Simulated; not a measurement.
# The substitutional impurity C_N in GaN (P6_3mc) at charge +1

How does the lattice of GaN (P6_3mc) respond to C_N at charge +1, and which states lie at the filling edge? The model is a cell of 128 host atoms with 1 N taken out and 1 C put in.

Program: an electronic-structure code. Level of theory: plane-wave PAW DFT, PBEsol and HSE06 form with 0.31 exact exchange; relaxation and single points of a defect supercell at fixed charge in a uniform background. Results are calculated unless marked as measured.

Report form: the programs' logs are mostly left out.

In doubt: the hybrid run may have settled on a false gap or state (steps 4, 5), so the values of those runs are not to be relied on.

**1. Set-up**

The cell holds 128 atoms: 64 Ga, 63 N and 1 C. Cell: a = 15.133 Å, b = 15.133 Å, c = 12.160 Å, α = 125.7°, β = 125.7°, γ = 93.6°. It derives from GaN (space group P6_3mc). Nearest the centre at fractional (0.552, 0.386, 0.500): C90 at 0.00 Å, Ga86 at 1.95 Å, Ga8 at 1.95 Å, Ga117 at 1.95 Å, Ga20 at 1.95 Å, N93 at 3.18 Å, N96 at 3.18 Å, N78 at 3.18 Å. The cell carries charge +1.

Known beforehand: the electronic dielectric constant, (5.83, 5.83, 6.01), and the static one, (10.10, 10.10, 11.21), computed on the host (DFPT, PBEsol).

The cell's shortest repeat is 12.2 Å.

The run is spin-polarised, with the moment locked to 2 μB.

**2. Relaxation, PBEsol**

Random displacements of about 0.05 Å break the site symmetry at the start, so that the relaxation can reach a distorted minimum if there is one. Forces are taken at one point at (¼, ¼, ¼). The cell holds 1 electron fewer than the neutral one, with a uniform background that keeps it neutral on the whole. The moment is locked at 2 μB to get this spin state; other moments, where tried, are runs of their own.

Input file qp1_M2.relax/input.yaml:

```yaml
crystal:
  lattice:
    - [-4.77745765, 2.75826646, 5.17873733]
    - [4.77745765, -2.75826646, 5.17873733]
    - [1.59248588, 2.75826646, -5.17873733]
  atoms:
    - { symbol: Ga, position: [0.416111, 0.082777, 0.0] }
    - { symbol: Ga, position: [0.416111, 0.582777, 0.5] }
    - { symbol: Ga, position: [0.916111, 0.082777, 0.5] }
    - { symbol: Ga, position: [0.916111, 0.582777, 0.0] }
    - { symbol: Ga, position: [0.332777, 0.166111, 0.5] }
    - { symbol: Ga, position: [0.332777, 0.666111, 0.0] }
    - { symbol: Ga, position: [0.832777, 0.166111, 0.0] }
    - { symbol: Ga, position: [0.832777, 0.666111, 0.5] }
    - { symbol: "N", position: [0.104723, 0.271389, 0.5] }
    - { symbol: "N", position: [0.104723, 0.771389, 0.0] }
    - { symbol: "N", position: [0.604723, 0.271389, 0.0] }
    - { symbol: "N", position: [0.604723, 0.771389, 0.5] }
    - { symbol: "N", position: [0.021389, 0.354723, 0.0] }
    - { symbol: "N", position: [0.021389, 0.854723, 0.5] }
    - { symbol: "N", position: [0.521389, 0.354723, 0.5] }
    - { symbol: "N", position: [0.521389, 0.854723, 0.0] }
  supercell: [2, 2, 2]
  defects: [{ substitution: { at: 89, symbol: C } }]
total_charge: 1
basis:
  ecutwfc: 420
  xc_grid: 2
hamiltonian:
  xc: pbesol
  pseudopotentials: { kind: paw, paw: { folder: soft_1 }, xc_functional: pbe }
kpoints:
  mp_grid: { grid: [1, 1, 1], shift: [0.25, 0.25, 0.25] }
magnetization:
  spin_polarized: true
  initial_magnetization: 2
  spin_locking: { lock_magnetization: hard }
scf:
  occupations: { method: fixed }
  max_iter: 60
output:
  forces: true
  charged_corrections:
    epsilon: [5.83, 5.83, 6.01]
    static_epsilon: [10.1, 10.1, 11.21]
    defect_position: [0.552361, 0.385695, 0.5]
relax:
  f_tol: 0.02
  max_steps: 60
  random_displacement: { amplitude: 0.05, seed: 14 }
checkpoint:
  write: "../qp1_M2.relax.run"
  compress: false
  write_wavefunctions: true
  write_every: 100000
```

Run with:

```sh
dft run input.yaml --threads 32 --pin off --max-ram 84787MiB --backend cuda --events-out ev --progress --plain --runs-dir out --max-vram 78GiB
```

It took 15 s on 1 × NVIDIA GB200 with 32 threads of Arm Neoverse V2, shared host; peak memory 3.7 GiB.

Relaxation path:

```csv
step,energy less that of the first step (eV),largest force component (eV/Å)
1,0.0000,1.7094
2,-2.1278,0.9078
3,-3.0065,0.1280
4,-3.0155,0.0869
5,-3.0166,0.0417
6,-3.0170,0.0061
7,-3.0170,0.0061
```

The atoms that moved most (Å, from the sites as typed, ahead of the random displacement):

```csv
atom,dx,dy,dz,length
Ga117,0.046,-0.013,0.011,0.049
Ga8,0.034,-0.033,0.011,0.049
Ga20,-0.016,0.009,-0.039,0.043
Ga86,-0.027,0.015,-0.012,0.033
N121,0.031,-0.004,0.000,0.032
N12,0.019,-0.025,0.000,0.032
N73,-0.027,0.005,-0.002,0.027
N92,-0.017,0.021,-0.002,0.027
```

The largest force component ends at 0.0061 eV/Å, within the tolerance of 0.02 eV/Å. The energy fell by 3.02 eV, counted from the randomly displaced start.

Neighbours of C90 at the end:

| atom | distance (Å) |
| --- | --- |
| Ga86 | 1.953 |
| Ga8 | 1.981 |
| Ga117 | 1.981 |
| Ga20 | 2.012 |
| N96 | 3.165 |
| N78 | 3.179 |
| N127 | 3.179 |
| N107 | 3.186 |
| N11 | 3.187 |
| N92 | 3.201 |
| N73 | 3.201 |
| Ga113 | 3.201 |
| N94 | 3.201 |
| N15 | 3.201 |
| N93 | 3.207 |
| N121 | 3.227 |

**3. Single point**

Defect states can disperse in a cell of this size, so the energy is taken again at a 2×2×2 shifted mesh, on the relaxed structure. This run also reports how far each state near the gap is spread, and the spin density at the nuclei.

The sampling is now a 2×2×2 shifted mesh.

Input file qp1_M2.semi/input.yaml:

```yaml
crystal:
  checkpoint: "../qp1_M2.relax.run"
  host: checkpoint
total_charge: 1
basis:
  ecutwfc: 420
  xc_grid: 2
hamiltonian:
  xc: pbesol
  pseudopotentials: { kind: paw, paw: { folder: soft_1 }, xc_functional: pbe }
kpoints:
  mp_grid: { grid: [2, 2, 2], shift: [0.5, 0.5, 0.5] }
magnetization:
  spin_polarized: true
  initial_magnetization: 2
  spin_locking: { lock_magnetization: hard }
scf:
  occupations: { method: fixed }
  max_iter: 60
output:
  forces: true
  charged_corrections:
    epsilon: [5.83, 5.83, 6.01]
    static_epsilon: [10.1, 10.1, 11.21]
    defect_position: [0.552361, 0.385695, 0.5]
  eigenvalues: true
  eigenstates: { localisation: true }
  efg: {}
checkpoint:
  read: "../qp1_M2.relax.run"
  write: "../qp1_M2.semi.run"
  compress: false
  write_wavefunctions: false
  write_every: 100000
```

Run time: 17 s. Hardware: 1 × NVIDIA GB200 with 32 threads; peak memory 4.2 GiB.

Under PBEsol at a 2×2×2 shifted mesh the largest force component on this structure is 0.31 eV/Å, so it isn't at rest in these settings.

From eigenstates.tsv, first k-point; energies on the run's zero. The participation number counts the atoms that a state is spread over, of 128; bands count from 0.

```
spin  band  energy (eV)  occupation  participation  largest share on  share
down   568        9.049        1.00           70.7               N45   0.03
down   569        9.143        1.00           38.4               C90   0.12
down   570        9.179        1.00           58.4               C90   0.05
down   571        9.216        1.00           44.5               C90   0.06
down   572        9.366        1.00           37.6               C90   0.12
down   573        9.399        1.00           57.1               N26   0.03
down   574        9.586        0.00           12.7               C90   0.24
down   575        9.703        0.00           13.1               C90   0.22
down   576       12.780        0.00          104.8               N91   0.01
down   577       12.831        0.00          104.7               N27   0.02
down   578       13.743        0.00          113.6               N43   0.01
  up   570        9.107        1.00           54.9               C90   0.06
  up   571        9.136        1.00           43.9               C90   0.08
  up   572        9.293        1.00           71.9               C90   0.04
  up   573        9.377        1.00           32.7               C90   0.13
  up   574        9.380        1.00           56.2               N26   0.03
  up   575        9.501        1.00           27.1               C90   0.13
  up   576       12.761        0.00          104.8               N91   0.01
  up   577       12.805        0.00          104.8               N27   0.02
  up   578       13.721        0.00          113.7               N16   0.01
  up   579       13.727        0.00          111.4               N58   0.02
  up   580       13.842        0.00          103.3              Ga69   0.02
```

Under PBEsol at the first k-point of a 2×2×2 shifted mesh, the highest filled state is spin up, spread over 27 of 128 atoms, and the lowest empty one, 0.08 eV above it, is spin down, spread over 13 of 128 atoms.

The largest moments in the atoms' spheres: C90 0.33, N107 0.06, N11 0.06, N94 0.06, N15 0.06, N96 0.05 μB.

Isotropic hyperfine couplings from the contact spin densities (Fermi contact term with core polarisation, no dipolar part), the largest:

| atom | isotope | distance from the centre (Å) | contact spin density (e/Å³) | A (MHz) |
| --- | --- | --- | --- | --- |
| Ga86 | 69Ga | 1.97 | -0.528 | -42.1 |
| Ga117 | 69Ga | 1.98 | -0.498 | -39.7 |
| Ga8 | 69Ga | 1.98 | -0.497 | -39.7 |
| Ga20 | 69Ga | 1.99 | -0.427 | -34.0 |
| Ga113 | 69Ga | 3.22 | -0.182 | -14.5 |
| Ga104 | 69Ga | 4.91 | -0.171 | -13.6 |
| Ga21 | 69Ga | 4.92 | -0.171 | -13.6 |
| C90 | 13C | 0.02 | 0.154 | 12.9 |
| Ga6 | 69Ga | 4.93 | -0.158 | -12.6 |
| Ga102 | 69Ga | 4.93 | -0.158 | -12.6 |

**4. Geometry, HSE06 form with 0.31 exact exchange**

A change of functional changes the forces, most of all where a carrier localises, so the structure is relaxed again under HSE06 form with 0.31 exact exchange.

The sampling is now the zone centre alone.

Input file qp1_M2.hrelax/input.yaml:

```yaml
crystal:
  checkpoint: "../qp1_M2.relax.run"
  host: checkpoint
total_charge: 1
basis:
  ecutwfc: 420
  xc_grid: 2
hamiltonian:
  xc: { preset: hse06, exx: 0.31 }
  pseudopotentials: { kind: paw, paw: { folder: soft_1 } }
kpoints:
  mp_grid: { grid: [1, 1, 1] }
magnetization:
  spin_polarized: true
  initial_magnetization: 2
  spin_locking: { lock_magnetization: hard }
scf:
  occupations: { method: fixed }
  max_iter: 60
output:
  forces: true
  charged_corrections:
    epsilon: [5.83, 5.83, 6.01]
    static_epsilon: [10.1, 10.1, 11.21]
    defect_position: [0.552361, 0.385695, 0.5]
relax:
  f_tol: 0.02
  max_steps: 40
  escape_saddle: false
checkpoint:
  read: "../qp1_M2.relax.run"
  write: "../qp1_M2.hrelax.run"
  compress: false
  write_wavefunctions: true
  write_every: 100000
```

Wall time 7.1 min (1 × NVIDIA GB200 with 32 threads); peak memory 3.8 GiB.

The steps of the relaxation:

| step | energy less that of the first step (eV) | largest force component (eV/Å) |
| --- | --- | --- |
| 1 | 0.0000 | 1.0804 |
| 2 | -0.1126 | 0.7791 |
| 3 | -0.1833 | 0.2252 |
| 4 | -0.1930 | 0.0732 |
| 5 | -0.1959 | 0.0799 |
| 6 | 0.5079 | 3.1305 |
| 7 | -0.1991 | 0.1040 |
| 8 | -0.1794 | 0.4013 |
| 9 | -0.2033 | 0.0790 |
| 10 | -0.2003 | 0.2079 |
| 11 | -0.2087 | 0.0742 |
| 12 | -0.2120 | 0.1234 |
| 13 | -0.2149 | 0.2017 |
| 14 | -0.2241 | 0.2349 |
| 15 | -0.2268 | 0.7443 |
| 16 | -0.2508 | 0.3698 |
| 17 | -0.2704 | 0.0937 |
| 18 | -0.2718 | 0.0423 |
| 19 | -0.2722 | 0.0318 |
| 20 | -0.2693 | 0.0378 |
| 21 | -0.2728 | 0.0073 |

Relaxation steps 6, 8, 10, 20 were tried and not accepted.

The atoms that moved most (Å):

```csv
atom,dx,dy,dz,length
Ga86,-0.055,0.032,0.087,0.108
C90,0.004,-0.002,-0.102,0.102
Ga8,-0.038,-0.065,0.056,0.094
Ga117,0.037,0.065,0.056,0.093
Ga20,0.022,-0.013,-0.062,0.067
N12,-0.022,0.033,-0.004,0.040
N121,-0.039,0.003,-0.004,0.040
N15,0.004,-0.016,-0.033,0.037
```

The largest force component ends at 0.0073 eV/Å, within the tolerance of 0.02 eV/Å. The energy fell by 0.27 eV.

Neighbours of C90 at the end:

| atom | distance (Å) |
| --- | --- |
| Ga20 | 1.972 |
| Ga86 | 2.083 |
| Ga117 | 2.094 |
| Ga8 | 2.094 |
| N93 | 3.140 |
| N15 | 3.153 |
| N94 | 3.153 |
| N92 | 3.176 |
| N73 | 3.176 |
| N11 | 3.182 |
| N107 | 3.182 |
| N121 | 3.185 |
| N12 | 3.185 |

**5. Single point on the relaxed structure**

This run also reports how far each state near the gap is spread, and the spin density at the nuclei.

Input file qp1_M2.hyb/input.yaml:

```yaml
crystal:
  checkpoint: "../qp1_M2.hrelax.run"
  host: checkpoint
total_charge: 1
basis:
  ecutwfc: 420
  xc_grid: 2
hamiltonian:
  xc: { preset: hse06, exx: 0.31 }
  pseudopotentials: { kind: paw, paw: { folder: soft_1 } }
kpoints:
  mp_grid: { grid: [1, 1, 1] }
magnetization:
  spin_polarized: true
  initial_magnetization: 2
  spin_locking: { lock_magnetization: hard }
scf:
  occupations: { method: fixed }
  max_iter: 60
output:
  forces: true
  charged_corrections:
    epsilon: [5.83, 5.83, 6.01]
    static_epsilon: [10.1, 10.1, 11.21]
    defect_position: [0.552361, 0.385695, 0.5]
  eigenvalues: true
  eigenstates: { localisation: true }
  efg: {}
checkpoint:
  read: "../qp1_M2.hrelax.run"
  write: "../qp1_M2.hyb.run"
  compress: false
  write_wavefunctions: false
  write_every: 100000
```

Run time: 51 s. Hardware: 1 × NVIDIA GB200 with 32 threads; peak memory 4.1 GiB.

Under HSE06 form with 0.31 exact exchange at the zone centre alone, the highest filled state is spin down, spread over 66 of 128 atoms, and the lowest empty one, 1.26 eV above it, is spin down, spread over 5 of 128 atoms.

The largest moments in the atoms' spheres: C90 0.71, N73 0.08, N92 0.08, N121 0.08, N12 0.08, N11 0.08 μB.

Contact couplings A = (2/3) μ0 ge μB gN μN ρs / (2S h), for each element's most abundant magnetic isotope:

```
 atom  isotope  distance from the centre (Å)  contact spin density (e/Å³)  A (MHz)
  Ga8     69Ga                          2.06                        -1.40   -111.3
Ga117     69Ga                          2.06                        -1.40   -111.3
 Ga86     69Ga                          2.06                        -1.38   -109.6
 Ga20     69Ga                          2.05                        -1.14    -91.2
  C90      13C                          0.08                        0.390     32.5
```

**6. Single point**

The energy is taken again at one point at (¼, ¼, ¼), on the same structure.

The sampling is now one point at (¼, ¼, ¼).

qp1_M2.hybq/input.yaml, as its differences from qp1_M2.hyb/input.yaml of step 5:

```diff
@@ -11,3 +11,3 @@
 kpoints:
-  mp_grid: { grid: [1, 1, 1] }
+  mp_grid: { grid: [1, 1, 1], shift: [0.25, 0.25, 0.25] }
 magnetization:
@@ -26,7 +26,5 @@
   eigenvalues: true
-  eigenstates: { localisation: true }
-  efg: {}
 checkpoint:
   read: "../qp1_M2.hrelax.run"
-  write: "../qp1_M2.hyb.run"
+  write: "../qp1_M2.hybq.run"
   compress: false
```

Run time: 69 s. Hardware: 1 × NVIDIA GB200 with 32 threads; peak memory 6.7 GiB; 5.4 min of CPU time.

Under HSE06 form with 0.31 exact exchange at one point at (¼, ¼, ¼) the largest force component on this structure is 0.24 eV/Å, so it isn't at rest in these settings. Filled and empty levels lie 1.29 eV apart.

The largest moments in the atoms' spheres: C90 0.73, N107 0.09, N11 0.09, N92 0.06, N73 0.06, N121 0.05 μB.

From the caveats of place-levels on the HSE06 form with 0.31 exact exchange run of this state at one point at (¼, ¼, ¼), each cut to its opening words:

- charge +1 (2 μB): how wide its charge is, is not read beside other atoms or cores, and a band state would take no correction
- charge +1 (2 μB): flagged: stability check not made

**7. Summary of results**

```yaml
charge: +1
total_moment: 2.00 μB, locked in the input
energy_gained_in_the_first_finished_relaxation_of_this_state_as_set_up: 3.02 eV, from the randomly displaced start
largest_displacement_from_the_ideal_sites_hse06_form_with_0p31_exact_exchange: 0.12 Å, counted against the far atoms
neighbours_of_c90_hse06_form_with_0p31_exact_exchange: Ga 1.97, Ga 2.08, Ga 2.09, Ga 2.09, N 3.14, N 3.15, N 3.15, N 3.18, N 3.18, N 3.18, N 3.18, N 3.19, N 3.19 Å
correction_by_place_levels_image_charge_and_alignment_hse06_form_with_0p31_exact_exchange: 0.16 eV
move_of_c90_off_its_site: 0.08 Å
highest_filled_state_at_the_first_k_point_pbesol_2x2x2_shifted_mesh: spin up, spread over 27 of 128 atoms
lowest_empty_state_at_the_first_k_point_pbesol_2x2x2_shifted_mesh: 0.08 eV above it, spin down, spread over 13 of 128 atoms
largest_moment_in_an_atom_s_sphere_pbesol_2x2x2_shifted_mesh: 0.33 μB on C90, 0.0 Å from the centre
highest_filled_state_at_the_first_k_point_hse06_form_with_0p31_exact_exchange_zone_centre_alone: spin down, spread over 66 of 128 atoms
lowest_empty_state_at_the_first_k_point_hse06_form_with_0p31_exact_exchange_zone_centre_alone: 1.26 eV above it, spin down, spread over 5 of 128 atoms
largest_moment_in_an_atom_s_sphere_hse06_form_with_0p31_exact_exchange_zone_centre_alone: 0.71 μB on C90, 0.1 Å from the centre
largest_contact_hyperfine_coupling_hse06_form_with_0p31_exact_exchange_zone_centre_alone: -111 MHz (69Ga, Ga8)
largest_moment_in_an_atom_s_sphere_hse06_form_with_0p31_exact_exchange_one_point_at: 0.73 μB on C90, 0.1 Å from the centre
```

What this shows: At charge +1 the cell relaxes by 3.02 eV from its start (a figure that depends in part on that start) in its first finished relaxation; after the last one (HSE06 form with 0.31 exact exchange) atoms stand up to 0.12 Å from the ideal sites; at the first k-point (PBEsol, 2×2×2 shifted mesh) the highest filled state is spread over 27 of 128 atoms and the lowest empty one lies 0.08 eV above it. place-levels (HSE06 form with 0.31 exact exchange) holds charge +1 at 2 μB (lowest) and 0 μB (0.32 eV over the lowest), and puts (+1/0) at 0.18 eV above the valence top, with a gap of 3.50 eV. The energy fell by 3.017 eV from the randomly displaced start; against the sites as typed, Ga117 ends farthest off, by 0.05 Å. Under PBEsol at a 2×2×2 shifted mesh the largest force component on this structure is 0.31 eV/Å, so it isn't at rest in these settings. Under PBEsol at a 2×2×2 shifted mesh, the place-levels run that reads this state adds a band-filling term of -0.09 eV, which it does where it finds carriers beyond a band edge of the host. Under HSE06 form with 0.31 exact exchange, from the first step to the last the energy fell by 0.273 eV, and the largest move was 0.11 Å (Ga86). What this leaves open (HSE06 form with 0.31 exact exchange results): sampling at the zone centre alone can move energies of charged and open-shell states by tenths of an eV or more in cells of this size.

[Logs are printed without paths, hosts, clocks, repeated set-up lines and the standing remarks that a program may print on its own settings, such as how far it seeks lower states.]

[Hosts, paths, dates, database ids (printed as entryN), source tags and the programs' standing remarks are cut or masked in the printed files.]

[A defect's name tells the site on which it was built; relaxed atoms can leave that site.]

[For some hosts the program warned that the k-mesh of the response run may be too coarse for force constants and the static dielectric constant; such warnings are not shown here.]
